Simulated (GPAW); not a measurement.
# ZrCo3B2 (P6/mmm): the Co K absorption edge, part 2 of 3

Aim: the near-edge shape at the Co K edge of ZrCo3B2 (P6/mmm), and what the core hole does to it.

GPAW 26.7.0; X-ray absorption from dipole matrix elements to empty bands, plane-wave PAW LDA.

So far. Step 2 (The field without a hole): The mesh shows no gap, so the system is treated as a metal and the core electron is put at the Fermi level (neutral cell). Step 3 (Spectrum without a core hole, Co atom 2): Main maxima below 30 eV (height): 1.0 eV (0.62), 5.4 eV (0.47), 10.7 eV (1.20) and 17.0 eV (2.13). A K edge sees empty p states, which here mix into the lowest empty bands, so that weight starts at the zero.

## Step 4: Reference energy of the supercell

Level of this step: plane-wave PAW DFT, LDA, self-consistent field (GPAW).

The photon energy needs a difference of total energies, so the cell and mesh of the coming hole run are first run without a hole.

scf.py

```python
import numpy as np
from ase import Atoms
from ase.parallel import parprint, paropen
from gpaw import GPAW, PW, FermiDirac, Mixer, MixerDif, setup_paths
from gpaw.test import gen
setup_paths.insert(0, '.')
gen('Co', name='nch1s', xcname='LDA', corehole=(1, 0, 0), write_xml=True)
from gpaw.mpi import world
world.barrier()

atoms = Atoms('Zr3Co9B6',
    cell=[[-2.4315, 4.21148154, 3.043],
     [-2.4315, -4.21148154, 3.043],
     [4.863, 0, 3.043]],
    scaled_positions=[[0, 0, 0],
     [0.33333333, 0.33333333, 0.33333333],
     [0.66666667, 0.66666667, 0.66666667],
     [0.5, 0, 0],
     [0.83333333, 0.33333333, 0.33333333],
     [0.16666667, 0.66666667, 0.66666667],
     [0.33333333, 0.83333333, 0.33333333],
     [0.66666667, 0.16666667, 0.66666667],
     [0, 0.5, 0],
     [0, 0, 0.5],
     [0.33333333, 0.33333333, 0.83333333],
     [0.66666667, 0.66666667, 0.16666667],
     [0, 0.66666667, 0.33333333],
     [0.33333333, 0, 0.66666667],
     [0.66666667, 0.33333333, 0],
     [0.33333333, 0.66666667, 0],
     [0.66666667, 0, 0.33333333],
     [0, 0.33333333, 0.66666667]],
    magmoms=[0.0, 0.0, 0.0, 3.0, 3.0, 3.0, 3.0, 3.0, 3.0, 3.0, 3.0, 3.0, 0.0, 0.0, 0.0, 0.0, 0.0, 0.0],
    pbc=True)
atoms.calc = calc = GPAW(legacy_gpaw=True, mode=PW(430, force_complex_dtype=True), xc='LDA', setups={3: 'nch1s'},
    kpts={'size': (3, 3, 3), 'gamma': True}, occupations=FermiDirac(0.1),
    charge=0, mixer=MixerDif(0.05, 8, 50), maxiter=150,
    convergence={'density': 0.0001, 'eigenstates': 1e-6}, txt='scf.txt')
energy = atoms.get_potential_energy() + calc.get_reference_energy()
ef = calc.get_fermi_level()
out = dict(energy=energy, fermi=ef, forces=atoms.get_forces().tolist(), magmoms=atoms.get_magnetic_moments().tolist())
parprint(f'all-electron energy {energy:.4f} eV, Fermi level {ef:.4f} eV')
ev = np.array([[calc.get_eigenvalues(k, s) for k in range(len(calc.get_ibz_k_points()))] for s in range(calc.get_number_of_spins())])
out['homo'], out['lumo'], out['counts'] = ev[ev < ef].max(), ev[ev > ef].min(), sorted(set((ev < ef).sum((0, 2)).tolist()))
out['filled'] = (ev[:, 0] < ef).sum(1).tolist()
import json
with paropen('out.json', 'w') as f:
    json.dump(out, f)
```

Launch:

```
$ OMP_NUM_THREADS=1 mpirun -n 4 gpaw python scf.py
```

Numbers of over 12 decimals in the logs are rounded to 6 here.

Output:

```text
Input parameters:
  convergence: {density: 0.0001,
                eigenstates: 1e-06}
  kpts: {gamma: True,
         size: (3, 3, 3)}
  maxiter: 150
  mixer: {backend: pulay,
          beta: 0.05,
          method: difference,
          nmaxold: 8,
          weight: 50}
  mode: {ecut: 430.0,
         force_complex_dtype: True,
         name: pw}
  occupations: {fixmagmom: False,
                name: fermi-dirac,
[...]
*s    :     0.791543
4p(0) :    -0.050964     0.994237
*p    :     0.949036
3d(7) :    -0.310948     0.336991
*d    :     0.689052
--------------------------------

Diagonalizing with gridspacing h=0.050

state   all-electron     PAW
-------------------------------
4s:      -0.208457    -0.208580
4p:      -0.050964    -0.050994
3d:      -0.310948    -0.311607
*f:                    0.071191
-------------------------------
all-electron energy -638043.6933 eV, Fermi level 11.0960 eV
[key lines of the parts left out:]
Converged after 20 iterations.
Dipole moment: (0.000000, -0.000000, -0.000000) |e|*Ang
Free energy:   -164.051995
Fermi level: 11.09598
```

The job ended after 99 s (4 MPI ranks of Intel Xeon Platinum 8375C at 2.90GHz (Ice Lake), shared host; peak memory 0.45 GiB; 6.6 min of CPU time).

Reference energy: -638043.693 eV with the cores included.

## Step 5: Spectrum with XCH, Co atom 2

The holes are 5.7 Å apart. In GPAW the data set carries the hole's charge, so charge=0 means a charged cell and charge=-1 a neutral one. The excited electron is kept in the cell, where it fills the lowest empty states and screens the hole. After the field has converged, empty bands are computed with the density fixed and the dipole matrix elements are summed.

xas.py

```python
import numpy as np
from ase import Atoms
from ase.parallel import parprint, paropen
from gpaw import GPAW, PW, FermiDirac, Mixer, MixerDif, setup_paths
from gpaw.test import gen
setup_paths.insert(0, '.')
gen('Co', name='fch1s', xcname='LDA', corehole=(1, 0, 1), write_xml=True)
from gpaw.mpi import world
world.barrier()

atoms = Atoms('Zr3Co9B6',
    cell=[[-2.4315, 4.21148154, 3.043],
     [-2.4315, -4.21148154, 3.043],
     [4.863, 0, 3.043]],
    scaled_positions=[[0, 0, 0],
     [0.33333333, 0.33333333, 0.33333333],
     [0.66666667, 0.66666667, 0.66666667],
     [0.5, 0, 0],
     [0.83333333, 0.33333333, 0.33333333],
     [0.16666667, 0.66666667, 0.66666667],
     [0.33333333, 0.83333333, 0.33333333],
     [0.66666667, 0.16666667, 0.66666667],
     [0, 0.5, 0],
     [0, 0, 0.5],
     [0.33333333, 0.33333333, 0.83333333],
     [0.66666667, 0.66666667, 0.16666667],
     [0, 0.66666667, 0.33333333],
     [0.33333333, 0, 0.66666667],
     [0.66666667, 0.33333333, 0],
     [0.33333333, 0.66666667, 0],
     [0.66666667, 0, 0.33333333],
     [0, 0.33333333, 0.66666667]],
    magmoms=[0.0, 0.0, 0.0, 3.0, 3.0, 3.0, 3.0, 3.0, 3.0, 3.0, 3.0, 3.0, 0.0, 0.0, 0.0, 0.0, 0.0, 0.0],
    pbc=True)
atoms.calc = calc = GPAW(legacy_gpaw=True, mode=PW(430, force_complex_dtype=True), xc='LDA', setups={3: 'fch1s'},
    kpts={'size': (3, 3, 3), 'gamma': True}, occupations=FermiDirac(0.1),
    charge=-1, mixer=MixerDif(0.05, 8, 50), maxiter=150,
    convergence={'density': 0.0001, 'eigenstates': 1e-6}, txt='scf.txt')
energy = atoms.get_potential_energy() + calc.get_reference_energy()
ef = calc.get_fermi_level()
out = dict(energy=energy, fermi=ef, forces=atoms.get_forces().tolist(), magmoms=atoms.get_magnetic_moments().tolist())
parprint(f'all-electron energy {energy:.4f} eV, Fermi level {ef:.4f} eV')
ev = np.array([[calc.get_eigenvalues(k, s) for k in range(len(calc.get_ibz_k_points()))] for s in range(calc.get_number_of_spins())])
out['homo'], out['lumo'], out['counts'] = ev[ev < ef].max(), ev[ev > ef].min(), sorted(set((ev < ef).sum((0, 2)).tolist()))
out['filled'] = (ev[:, 0] < ef).sum(1).tolist()

from ase.units import Ha
from gpaw.xas import dipole_matrix_elements
nb = int(calc.get_number_of_electrons() / 2) + 174
top, nb = nb, nb + 8 + nb // 12
nscf = calc.fixed_density(kpts={'size': (3, 3, 3), 'gamma': True}, nbands=nb,
    convergence={'bands': top, 'eigenstates': 5e-3}, maxiter=60, txt='nscf.txt')
cell = atoms.cell.array
ops = [cell.T @ U.T @ np.linalg.inv(cell.T) for U in nscf.wfs.kd.symmetry.op_scc]
E = np.arange(-6, 34, 0.1)
fwhm = np.interp(E, [4, 25], [1.33, 3.5])
Y, X, zero, highest = 0, 0, 1e9, 1e9
for spin in range(nscf.get_number_of_spins()):
    wfs = nscf.wfs
    mine = wfs.bd.get_slice()  # this rank's bands
    A = dipole_matrix_elements(wfs.setups[3])
    eps = np.zeros((wfs.kd.nibzkpts, nb))
    d = np.zeros((3, A.shape[1], wfs.kd.nibzkpts, nb), complex)
    for kpt in wfs.kpt_u:
        if kpt.s == spin and 3 in kpt.P_ani:
            eps[kpt.k, mine] = kpt.eps_n * Ha
            d[:, :, kpt.k, mine] = (kpt.weight * wfs.nspins / 2) ** 0.5 * np.inner(A, kpt.P_ani[3])
    world.sum(eps)
    world.sum(d)
    T = np.einsum('amkn,bmkn->abkn', d, d.conj()).real
    T = sum(np.einsum('ai,ijkn,bj->abkn', R, T, R) for R in ops) / len(ops)
    empty = eps > ef
    zero, highest = min(zero, eps[empty].min()), min(highest, eps[:, top - 1].min())
    lines = [(eps, T, empty)] if spin == 0 else lines + [(eps, T, empty)]
for eps, T, empty in lines:
    f = np.einsum('aakn->akn', T).reshape(3, -1)
    x = eps.ravel() - zero
    w = np.interp(x, E, fwhm) / 2.35482
    g = np.exp(-0.5 * ((E[:, None] - x) / w) ** 2) / (w * (2 * np.pi) ** 0.5)
    Y = Y + (f * empty.ravel()) @ g.T
    X = X + (f * ~empty.ravel()) @ g.T
out.update(E=E.round(2).tolist(), xas=Y.tolist(), xes=X.tolist(), zero=zero, valid=highest - zero, nk=len(eps), nb=nb)
for i in range(0, len(E), 10):
    parprint(f'{E[i]:7.2f}', *(f'{v:10.3e}' for v in Y[:, i]))
import json
with paropen('out.json', 'w') as f:
    json.dump(out, f)
```

Launch:

```
$ OMP_NUM_THREADS=1 mpirun -n 4 gpaw python xas.py
```

Output:

```text
Input parameters:
  charge: -1
  convergence: {density: 0.0001,
                eigenstates: 1e-06}
  kpts: {gamma: True,
         size: (3, 3, 3)}
  maxiter: 150
  mixer: {backend: pulay,
          beta: 0.05,
          method: difference,
          nmaxold: 8,
          weight: 50}
  mode: {ecut: 430.0,
         force_complex_dtype: True,
         name: pw}
  occupations: {fixmagmom: False,
                name: fermi-dirac,
                width: 0.1}
  setups: {3: fch1s}

Initialize ...

[... PAW data sets ...]

Reference energy: -630147.481688  # eV

Spin-polarized calculation.
Initial magnetic moment: 27.000000

[... convergence settings ...]
Symmetries present (total): 2
  [... symmetry matrices ...]

27 k-points: 3 x 3 x 3 Monkhorst-Pack grid
14 k-points in the irreducible part of the Brillouin zone
       k-points in crystal coordinates                weights
   0:     0.00000000    0.00000000    0.00000000          1/27
   1:     0.00000000    0.00000000    0.33333333          2/27
   2:     0.00000000    0.33333333   -0.33333333          2/27
   3:     0.00000000    0.33333333    0.00000000          2/27
   4:     0.00000000    0.33333333    0.33333333          2/27
   5:     0.33333333   -0.33333333   -0.33333333          2/27
   6:     0.33333333   -0.33333333    0.00000000          2/27
   7:     0.33333333   -0.33333333    0.33333333          2/27
   8:     0.33333333    0.00000000   -0.33333333          2/27
   9:     0.33333333    0.00000000    0.00000000          2/27
          ...
  13:     0.33333333    0.33333333    0.33333333          2/27

Wave functions: Plane wave expansion
  Cutoff energy: 430.000 eV
  Number of coefficients (min, max): 3771, 3790
  Pulay-stress correction: 0.000000 eV/Ang^3 (de/decut=0.000000)
  Using FFTW library
  Wavefunction extrapolation:
    Improved wavefunction reuse through dual PAW basis

Occupation numbers: Fermi-Dirac:
  width: 0.1000  # eV

Eigensolver
   Davidson(niter=2)

Densities:
  Coarse grid: 28*28*28 grid
  Fine grid: 56*56*56 grid
  Total Charge: 0.000000

Density mixing:
  Method: difference
  Backend: pulay
  Linear mixing parameter: 0.05
  old densities: 8
  Width of damping distribution: 1.1
  Damping of long wavelength oscillations: 50

[... Hamiltonian set-up ...]
Number of atoms: 18
Number of atomic orbitals: 144
Number of bands in calculation: 102
Number of valence electrons: 136
Bands to converge: occupied

... initialized

Initializing position-dependent things.

Density initialized from atomic densities
Creating initial wave functions:
  102 bands from LCAO basis set

               Zr
             Co    Co
         Co      B   Co
          B           B
           CoCoZrCo
        B           B
             B       Co
           Co
               Zr

Atomic positions and initial magnetic moments

Positions:
   0 Zr     0.000000    0.000000    0.000000    ( 0.0000,  0.0000,  0.0000)
   1 Zr     0.000000    0.000000    3.043000    ( 0.0000,  0.0000,  0.0000)
   2 Zr    -0.000000    0.000000    6.086000    ( 0.0000,  0.0000,  0.0000)
   3 Co    -1.215750    2.105741    1.521500    ( 0.0000,  0.0000,  3.0000)
   4 Co    -1.215750    2.105741    4.564500    ( 0.0000,  0.0000,  3.0000)
   5 Co     1.215750   -2.105741    4.564500    ( 0.0000,  0.0000,  3.0000)
   6 Co    -1.215750   -2.105741    4.564500    ( 0.0000,  0.0000,  3.0000)
[...]
15 B     -2.431500   -1.403827    3.043000    ( 0.0000,  0.0000,  0.0000)
  16 B     -0.000000    2.807654    3.043000    ( 0.0000,  0.0000,  0.0000)
  17 B      2.431500   -1.403827    3.043000    ( 0.0000,  0.0000,  0.0000)

Unit cell:
           periodic     x           y           z      points  spacing
  1. axis:    yes   -2.431500    4.211482    3.043000    28     0.2035
  2. axis:    yes   -2.431500   -4.211482    3.043000    28     0.2035
[...]
Total magnetic moment: (0.000000, 0.000000, -0.006291)
Local magnetic moments:
   0 Zr ( 0.000000,  0.000000,  0.000206)
   1 Zr ( 0.000000,  0.000000,  0.000090)
   2 Zr ( 0.000000,  0.000000,  0.000090)
   3 Co ( 0.000000,  0.000000, -0.012831)
   4 Co ( 0.000000,  0.000000,  0.000765)
   5 Co ( 0.000000,  0.000000,  0.000765)
   6 Co ( 0.000000,  0.000000,  0.001202)
   7 Co ( 0.000000,  0.000000,  0.001202)
   8 Co ( 0.000000,  0.000000,  0.000314)
   9 Co ( 0.000000,  0.000000,  0.000314)
  10 Co ( 0.000000,  0.000000,  0.001202)
  11 Co ( 0.000000,  0.000000,  0.001202)
  12 B  ( 0.000000,  0.000000, -0.000001)
  13 B  ( 0.000000,  0.000000,  0.000125)
  14 B  ( 0.000000,  0.000000,  0.000125)
  15 B  ( 0.000000,  0.000000,  0.000125)
  16 B  ( 0.000000,  0.000000,  0.000125)
  17 B  ( 0.000000,  0.000000, -0.000001)

Energy contributions relative to reference atoms: (reference = -630147.481688)

Kinetic:       +154.136608
Potential:     -143.587621
External:        +0.000000
XC:            -220.386245
Entropy (-ST):   -0.283770
Local:           +2.924445
SIC:             +0.000000
--------------------------
Free energy:   -207.196582
Extrapolated:  -207.054697

Spin contamination: 14.887743 electrons
Showing only first 2 kpts
                      Up                     Down
 Kpt  Band  Eigenvalues  Occupancy  Eigenvalues  Occupancy
  0    66     11.18136    0.44408     11.17666    0.45571
  0    67     11.33497    0.14671     11.33415    0.14773
  0    68     11.35599    0.12229     11.35189    0.12677
  0    69     11.38993    0.09028     11.38872    0.09127

  1    66     10.72115    0.98760     10.72080    0.98764
  1    67     11.15758    0.50331     11.15491    0.50998
  1    68     11.42206    0.06713     11.42136    0.06757
  1    69     11.71355    0.00389     11.71019    0.00402

Fermi level: 11.15890

No gap
No difference between direct/indirect transitions

Forces in eV/Ang:
  0 Zr    0.00000    0.00000    0.00000
  1 Zr    0.08123   -0.14070    0.08467
  2 Zr   -0.08123    0.14070   -0.08467
  3 Co    0.00000    0.00000    0.00000
  4 Co    0.02170   -0.03759    0.11624
  5 Co   -0.02170    0.03759   -0.11624
  6 Co   -0.04471    0.02321    0.02633
[...]
15 B     0.19648    0.06358   -0.17117
 16 B     0.15331    0.13835    0.17116
 17 B     0.06049    0.03491    0.00000
Scalar-relativistic atomic LDA calculation for Co (Cobalt, Z=27)
Core hole in 1s state (1s occupation: 1.0)
600 radial gridpoints.
|------------------------------------------------|
|------------------------------------------------|
[... the atom generator's iteration count ...]

Energy contributions:
-------------------------
Kinetic:    +1117.527765
XC:           -49.533280
Potential:  -2174.368641
-------------------------
Total:      -1106.374157

state      eigenvalue         ekin         rmax
-----------------------------------------------
1s^1.0 :  -290.074414   367.184648        0.037
2s^2.0 :   -35.766375    70.465480        0.209
2p^6.0 :   -31.568416    70.010072        0.166
3s^2.0 :    -4.531985    15.727089        0.647
3p^6.0 :    -3.199134    14.176885        0.646
3d^7.0 :    -0.908936     9.869605        0.615
4s^2.0 :    -0.553139     1.874503        2.055
4p^0.0 :    -0.331654     1.233177        2.485
-----------------------------------------------
(units: Bohr and Hartree)

Generating PAW setup
Kinetic energy of the core from tauc = 1052.72427146323
Cutoffs:
rc(s)=1.900
rc(p)=2.000
rc(d)=1.900
rc(vbar)=1.710
rc(comp)=1.900
rc(nct)=2.000

Kinetic energy of the core states: 1044.691527
Charge: 1.0
Core electrons: 17.0
Valence electrons: 9.0
Pseudo-core charge: 0.800532
Shape function alpha=2.770
Pseudo-electron charge 4.516357
state    eigenvalue         norm
--------------------------------
4s(2) :    -0.553139     1.014595
*s    :     0.446861
4p(0) :    -0.331654     0.998497
*p    :     0.668346
3d(7) :    -0.908936     0.240948
*d    :     0.091064
--------------------------------

Diagonalizing with gridspacing h=0.050

state   all-electron     PAW
-------------------------------
4s:      -0.553139    -0.553334
4p:      -0.331654    -0.331796
3d:      -0.908936    -0.909580
*f:                   -0.020264
-------------------------------
all-electron energy -630354.5364 eV, Fermi level 11.1589 eV
  -6.00  3.303e-34  8.539e-34  2.550e-33
  -5.00  1.373e-26  3.280e-26  1.026e-25
  -4.00  2.821e-20  6.096e-20  1.873e-19
  -3.00  2.911e-15  5.668e-15  1.570e-14
  -2.00  1.511e-11  2.700e-11  6.211e-11
  -1.00  4.000e-09  6.834e-09  1.263e-08
  -0.00  6.125e-08  1.068e-07  1.682e-07
[...]
31.00  4.563e-07  5.747e-07  6.181e-07
  32.00  4.130e-07  5.411e-07  5.519e-07
  33.00  3.897e-07  5.016e-07  4.801e-07
[key lines of the parts left out:]
Converged after 23 iterations.
Dipole moment: (0.000000, -0.000000, -0.000000) |e|*Ang
```

Wall time 5.1 min (4 MPI ranks); peak memory 0.72 GiB.

The Co K spectrum, Co atom 2, excited-electron core hole (neutral cell) (energy from the lowest empty level; intensity scaled to a mean of 1 over the first 20 eV; polarised curves are means over the symmetry-equivalent atoms):

| E (eV) | isotropic | ε ⊥ c | ε ∥ c |
| --- | --- | --- | --- |
| -2.0 | 0.00 | 0.00 | 0.00 |
| -1.0 | 0.02 | 0.02 | 0.04 |
| 0.0 | 0.34 | 0.26 | 0.51 |
| 1.0 | 0.58 | 0.43 | 0.89 |
| 2.0 | 0.41 | 0.26 | 0.71 |
| 3.0 | 0.28 | 0.22 | 0.40 |
| 4.0 | 0.33 | 0.26 | 0.47 |
| 5.0 | 0.44 | 0.34 | 0.63 |
| 6.0 | 0.39 | 0.37 | 0.44 |
| 7.0 | 0.36 | 0.42 | 0.26 |
| 8.0 | 0.44 | 0.57 | 0.20 |
| 9.0 | 0.79 | 1.00 | 0.39 |
| 10.0 | 1.10 | 1.40 | 0.50 |
| 11.0 | 1.16 | 1.41 | 0.65 |
| 12.0 | 1.21 | 1.38 | 0.88 |
| 13.0 | 1.23 | 1.32 | 1.04 |
| 14.0 | 1.37 | 1.34 | 1.43 |
| 15.0 | 1.67 | 1.55 | 1.91 |
| 16.0 | 1.98 | 1.81 | 2.32 |
| 17.0 | 2.08 | 1.88 | 2.48 |
| 18.0 | 1.79 | 1.65 | 2.06 |
| 19.0 | 1.47 | 1.48 | 1.45 |
| 20.0 | 1.40 | 1.50 | 1.20 |
| 21.0 | 1.42 | 1.52 | 1.23 |
| 22.0 | 1.38 | 1.45 | 1.26 |
| 23.0 | 1.31 | 1.34 | 1.24 |
| 24.0 | 1.32 | 1.30 | 1.35 |
| 25.0 | 1.43 | 1.34 | 1.60 |
| 26.0 | 1.54 | 1.37 | 1.86 |
| 27.0 | 1.60 | 1.37 | 2.06 |
| 28.0 | 1.66 | 1.41 | 2.15 |
| 29.0 | 1.72 | 1.51 | 2.14 |
| 30.0 | 1.75 | 1.60 | 2.04 |
| 31.0 | 1.68 | 1.57 | 1.89 |
| 32.0 | 1.53 | 1.46 | 1.68 |

Main maxima below 30 eV (height): 0.9 eV (0.58), 5.2 eV (0.44), 16.8 eV (2.09) and 29.8 eV (1.75). 

The total-energy difference is 7689.16 eV.

(Continued in part 3 of 3.)

[Banner, clock and machine lines of the logs are left out without a mark of their own.]

[Logs are printed without paths, hosts, clocks, repeated set-up lines and the standing remarks that a program may print on its own settings, such as how far it seeks lower states.]

[Hosts, paths, dates, database ids (printed as entryN), source tags and the programs' standing remarks are cut or masked in the printed files.]

[Lists of maxima count a maximum above −3 eV only where it reaches 4 % of the highest in the window and stands out from its surroundings by 2 % of it (1.5 % where it reaches 55 %); shoulders and weaker maxima are passed over, and of the rest the first, up to two pre-edge ones and the few strongest are named.]
